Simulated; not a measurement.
# Charge state +1 of Zr_Si in SiC (P6_3mc), part 2 of 2

Aim: the structure, spin and electronic states of Zr_Si in SiC (P6_3mc) with charge +1. The model is a cell of 108 host atoms with 1 Si taken out and 1 Zr put in.

Plane-wave PAW DFT, r2SCAN; relaxation and single points of a defect supercell at fixed charge in a uniform background.

So far: Starting point; Geometry, r2SCAN.

## Step 3: Single point on the relaxed structure

Level of this step: plane-wave PAW DFT, r2SCAN; single point of a charged defect supercell on the structure relaxed with r2SCAN; PAW set soft_1.

The relaxed structure is kept and the sampling changed to a 2×2×2 shifted mesh. This run also reports how far each state near the gap is spread, and the spin density at the nuclei.

The sampling is now a 2×2×2 shifted mesh.

qp1_M1.point/input.yaml

```yaml
crystal:
  checkpoint: "../qp1_M1.relax.run"
  host: checkpoint
total_charge: 1
basis:
  ecutwfc: 500
  xc_grid: 2
hamiltonian:
  xc: r2scan
  pseudopotentials: { kind: paw, paw: { folder: soft_1 } }
kpoints:
  mp_grid: { grid: [2, 2, 2], shift: [0.5, 0.5, 0.5] }
magnetization:
  spin_polarized: true
  initial_magnetization: 1
  spin_locking: { lock_magnetization: hard }
scf:
  occupations: { method: fermi_dirac, width: 0.01 }
  max_iter: 80
output:
  forces: true
  eigenvalues: true
  charged_corrections:
    epsilon: [7.09, 7.09, 7.35]
    static_epsilon: [10.43, 10.43, 10.95]
    defect_position: [0.666667, 0.666667, 0.499722]
  eigenstates: { localisation: true }
  populations: true
  efg: {}
checkpoint:
  read: "../qp1_M1.relax.run"
  write: "../qp1_M1.point.run"
  compress: false
  write_wavefunctions: false
  write_every: 100000
```

On the command line:

```bash
dft run input.yaml --threads 4 --pin off --max-ram 15073MiB --backend cpu --events-out ev --progress --plain --runs-dir out
```

Numbers of over 12 decimals in the logs are rounded to 6 here.

The program printed:

```text
[...]
crystal.checkpoint: the structure is that of <dir>, a `relax` run, at its step 25: its result, under r2scan at a charge of 1 e; 108 atoms read, 0 with a starting moment; crystal.structure_sha256 for this input is
Zr: output.efg is read without spin–orbit coupling, which moves field gradients at and beside such atoms by some per cent and up to a factor of two; PAW files take it under magnetization.noncollinear and magnetization.spin_orbit
[...]
Crystal: 108 atoms, lattice volume = 1116.095 Å³
Basis set: ecut = 500 eV, 28399 PW (Γ), exchange–correlation on 144×144×240 points (8 copies of the dense FFT grid, shifted against one another)
Bands: 328, of which v1, the nominal top of the filled ones, is band 220 counted from 1 (219 counted from 0)
Symmetry: 1 space group operations
[...]
k-points: 4 of 8 (time reversal used)
[...]
Stability of the state it starts from, as read at its close in the collinear treatment: not read, because the mixer in use, unlike msr1, does not test its closes by its own steps (another_mixer); its run was given moments
Starting moments: Σ|m| = 1 μB on 108 of 108 sites; this step starts from the density that it was given
[...]
SCF iter  13: F=-51695.033680 eV  HF=-51695.033680 eV  |F-HF|=1.59e-9  |Δ(HF+E_count)|=   1.35e-8  Δρ=4.64e-7 (↑4.56e-7 ↓4.64e-7)  dr2=7.42e-9  dr2_τ=3.60e-11  dr2_m=1.03e-10  M=1.000 μB ∫|m|=1.154 μB  ethr=6.31e-12  ⟨swp⟩=3.0  Hψ=5854  notcnv=0
SCF 1 converged in 13 iterations: F = -51695.033680 eV  dr2 = 7.42e-9
[...]
this state was not tested for a lower state beside it, because the mixer in use, unlike msr1, does not test its closes by its own steps (another_mixer; see scf.mixing.algorithm and scf.lower_state_search)
SCF converged after 13 iterations
Magnetization: 1.0000 μB (220.0000 up, 219.0000 down)
Absolute magnetization: 1.1580 μB (∫|ρ↑−ρ↓|, with the PAW one-centre terms)
[...]
Per-site moments (μB) at R_I (Å): [(0.000224615, 0.775626), (-0.000168934, 0.775096), (9.06447629879022e-5, 0.775440), [... 105 left out ...]
Free energy (F): -51695.033680 eV
[...]
Internal energy: -51695.027248 eV  (E = F + TS)
E sigma→0 (E₀):  -51695.030464 eV
Entropy (-TS):   -0.006432 eV (-0.060 meV/atom)
Fermi energy:    9.525698 (↑ 10.798636, ↓ 9.524844) eV
[...]
--- Forces (eV/Å), atoms counted from 1 ---
  atom   1  Si     0.02523838    -0.01291715    -0.00276928
  atom   2  Si    -0.06078205     0.04607085     0.06999651
  [... 2 atoms left out ...]
  atom   5  Si     0.02458941    -0.14399010     0.00590892
  [... 23 atoms left out ...]
  atom  29  Si     0.05035620     0.00648217    -0.01466306
  [... 23 atoms left out ...]
  atom  53  Si     0.14857223     0.05508667    -0.00128448
  [... 5 atoms left out ...]
  atom  59  C     -0.25692857    -0.10917634    -0.18585299
  [... 11 atoms left out ...]
  atom  71  C     -0.19317772     0.13304911     0.01216332
  [... 5 atoms left out ...]
  atom  77  Si     0.03191152    -0.10501167     0.04039304
  [... 11 atoms left out ...]
  atom  89  Si     0.02975562    -0.05574318    -0.02349302
  [... 11 atoms left out ...]
  atom 101  Zr     0.28887936    -0.13977797     0.29519330
  [... 2 atoms left out ...]
  atom 104  C      0.09413384    -0.07826770     0.11499216
  [... 2 atoms left out ...]
  atom 107  C     -0.03962718     0.26093945    -0.13108620
  [... 1 atom left out ...]
  max |Σ_I F_I| component: 5.19e-2 eV/Å
--- PAW observables at the nuclei: V_zz in 10²¹ V/m², potentials from the cell's mean, atoms counted from 1 ---
  [... 8 lines on atoms farther from the defect left out ...]
  atom   5  Si V_zz =    -0.965398   η = 0.2690   by run symmetry: allowed
            electrostatic potential = -1361.627761 V   contact ρ = 12850.619410 e/Å³   contact ρ_s (e/Å³): all electrons -0.016202, valence -0.015473
  [... 46 lines on atoms farther from the defect left out ...]
  atom  29  Si V_zz =    -0.793823   η = 0.7592   by run symmetry: allowed
[...]
atom  53  Si V_zz =    -1.021079   η = 0.2276   by run symmetry: allowed
[...]
atom  59  C  V_zz =    -1.587569   η = 0.1292   by run symmetry: allowed
[...]
atom  71  C  V_zz =    -1.717803   η = 0.0137   by run symmetry: allowed
[...]
atom  77  Si V_zz =    -1.021398   η = 0.3175   by run symmetry: allowed
[...]
atom  89  Si V_zz =    -0.809340   η = 0.7439   by run symmetry: allowed
[...]
atom 101  Zr V_zz =    +1.306481   η = 0.4091   by run symmetry: allowed
[...]
atom 104  C  V_zz =    +0.408659   η = 0.0376   by run symmetry: allowed
[...]
atom 107  C  V_zz =    -1.581293   η = 0.1205   by run symmetry: allowed
[...]
F Makov-Payne    = n/a  (the rows are of the electrons' constant alone; dft place-levels tells what screens the charge)
[...]
--- Band table (eV; the first three rows and the last of 8) ---
[...]
[... further k-points left out ...]
--- Löwdin populations: 108 sites ---
  site symbol       q [e]    m [muB]
     0     Si      2.9246    -0.0010
     1     Si      2.9296    -0.0008
  [... 2 atoms left out ...]
     4     Si      2.9488    -0.0004
  [... 23 atoms left out ...]
    28     Si      2.9430    -0.0002
  [... 23 atoms left out ...]
    52     Si      2.9491    -0.0005
  [... 5 atoms left out ...]
    58      C      4.9536     0.0261
  [... 11 atoms left out ...]
    70      C      4.9509     0.0252
  [... 5 atoms left out ...]
    76     Si      2.9453    -0.0000
  [... 11 atoms left out ...]
    88     Si      2.9435    -0.0002
  [... 11 atoms left out ...]
   100     Zr     10.8856     0.0845
  [... 2 atoms left out ...]
   103      C      4.8698     0.3126
  [... 2 atoms left out ...]
   106      C      4.9541     0.0238
  [... 1 atom left out ...]
  spilling = 0.009912 (of n_electrons = 439.000000)
```

It took 11 min on 4 threads of Arm Neoverse V1, shared host; peak memory 9.3 GiB; 42 min of CPU time.

Under r2SCAN at a 2×2×2 shifted mesh the largest force component on this structure is 0.30 eV/Å, so it isn't at rest in these settings.

States next to the filling edge at the first k-point, on the run's own zero (eigenstates.tsv). The participation number counts the atoms that a state is spread over, of 108; bands count from 0.

```tsv
spin	band	energy (eV)	occupation	participation	largest share on	share
down	213	8.951	1.00	56.7	C59	0.07
down	214	9.033	1.00	54.3	C71	0.07
down	215	9.052	1.00	57.3	C107	0.06
down	216	9.160	1.00	43.8	C107	0.07
down	217	9.218	1.00	63.4	C59	0.04
down	218	9.281	1.00	73.7	C71	0.03
down	219	9.594	0.00	9.6	C104	0.28
down	220	12.298	0.00	57.3	Zr101	0.08
down	221	12.321	0.00	60.7	Zr101	0.08
down	222	12.501	0.00	33.2	Zr101	0.14
down	223	12.592	0.00	42.9	Zr101	0.12
up	214	8.989	1.00	57.8	C71	0.06
up	215	9.014	1.00	49.3	C107	0.07
up	216	9.123	1.00	65.4	C71	0.04
up	217	9.149	1.00	59.7	C107	0.06
up	218	9.222	1.00	41.9	C59	0.08
up	219	9.310	1.00	71.3	C107	0.04
up	220	12.285	0.00	53.9	Zr101	0.09
up	221	12.307	0.00	57.6	Zr101	0.08
up	222	12.486	0.00	32.1	Zr101	0.15
up	223	12.570	0.00	39.7	Zr101	0.13
up	224	12.830	0.00	70.0	Zr101	0.07
```

Valence electrons by atom (Löwdin), nearest atoms first, with the excess over far atoms of the same element, which can also hold differences between inequivalent host sites (the log counts sites from 0):

```tsv
atom	distance from the centre (Å)	electrons	excess
Zr101	0.13	10.886	-
C107	2.04	4.954	-0.017
C59	2.05	4.954	-0.018
C71	2.06	4.951	-0.020
C104	2.26	4.870	-0.101
Si29	3.10	2.943	0.009
Si89	3.10	2.943	0.010
Si5	3.10	2.949	0.015
```

The largest moments in the atoms' spheres: C104 0.19, Zr101 0.05, C70 0.04, C58 0.04, C106 0.04, C59 0.02 μB.

Isotropic hyperfine couplings from the contact spin densities (Fermi contact term with core polarisation, no dipolar part), the largest:

```tsv
atom	isotope	distance from the centre (Å)	contact spin density (e/Å³)	A (MHz)
C104	13C	2.26	0.243	40.5
Si62	29Si	3.18	-0.132	17.3
Si50	29Si	3.18	-0.129	17.0
Si98	29Si	3.18	-0.128	16.9
Zr101	91Zr	0.13	0.167	-10.3
C70	13C	4.81	0.0509	8.5
C58	13C	4.81	0.0484	8.1
C106	13C	4.81	0.0472	7.9
Si52	29Si	5.36	-0.0481	6.3
Si100	29Si	5.36	-0.0477	6.3
```

From the caveats of place-levels on the r2SCAN run of this state at a 2×2×2 shifted mesh, each cut to its opening words:

- charge +1 (1 μB): it parts from the run at its places by a charge that spreads by about 3.2 Å along one vector (2.6 Å or more is wide), by its potential at epsilon [7.09, 7.09, [...]
- charge +1 (1 μB): a band-filling correction moves a carrier to the host's band edge, which changes its energy by -0.182 eV
- charge +1 (1 μB): its alignment with the host at atomic sites is doubtful: the mean over the far sites moves by +0.0623 eV from their farther parts to their nearer, more than [...]
- charge +1 (1 μB): its sublattices stand up to 0.0259 Å off the host's, which by the two runs' forces adds about +0.01 eV to its energy against the host's, and moves the band [...]
- charge +1 (1 μB): flagged: stability check not made

## Step 4: What came out

* charge: +1
* total moment: 1.00 μB, locked in the input
* energy gained in the first finished relaxation of this state as set up: 6.11 eV, from the randomly displaced start
* largest displacement from the ideal sites: 0.36 Å
* neighbours of Zr101: C 2.09, C 2.10, C 2.11, C 2.13, Si 3.06, Si 3.08, Si 3.08, Si 3.09, Si 3.10, Si 3.10, Si 3.11, Si 3.12, Si 3.12 Å
* move of Zr101 off its site: 0.13 Å
* states at the filling edge: filled in part
* largest moment in an atom's sphere: 0.19 μB on C104

**Reading.** At charge +1 the cell relaxes by 6.11 eV from its start (a figure that depends in part on that start) in its first finished relaxation; after the last one (r2SCAN) atoms stand up to 0.36 Å from the ideal sites. place-levels (r2SCAN) holds charge +1 at 1 μB, and puts (+1/0) at -0.18 eV (with band filling) above the valence top, with a gap of 2.37 eV. The energy fell by 6.108 eV from the randomly displaced start; against the sites as typed, C104 ends farthest off, by 0.36 Å, once the mean shift is taken out. Against a neutral run at the same places, place-levels reads the difference in charge as wide (3.25 Å where it is widest against the cell, wide from 2.62 Å); the carrier so read can be that of either run. Under r2SCAN at a 2×2×2 shifted mesh, some levels at the filling edge are filled in part, under a smearing of 0.01 eV. Under r2SCAN at a 2×2×2 shifted mesh, the place-levels run that reads this state adds a band-filling term of -0.18 eV, which it does where it finds carriers beyond a band edge of the host. Limits: r2SCAN makes the gap too small and tends to spread out bound carriers; force components of up to 0.30 eV/Å remain in a run at the final settings.

[Logs are printed without paths, hosts, clocks, repeated set-up lines and the standing remarks that a program may print on its own settings, such as how far it seeks lower states.]

[Hosts, paths, dates, database ids (printed as entryN), source tags and the programs' standing remarks are cut or masked in the printed files.]

[A defect's name tells the site on which it was built; relaxed atoms can leave that site.]

[For some hosts the program warned that the k-mesh of the response run may be too coarse for force constants and the static dielectric constant; such warnings are not shown here.]
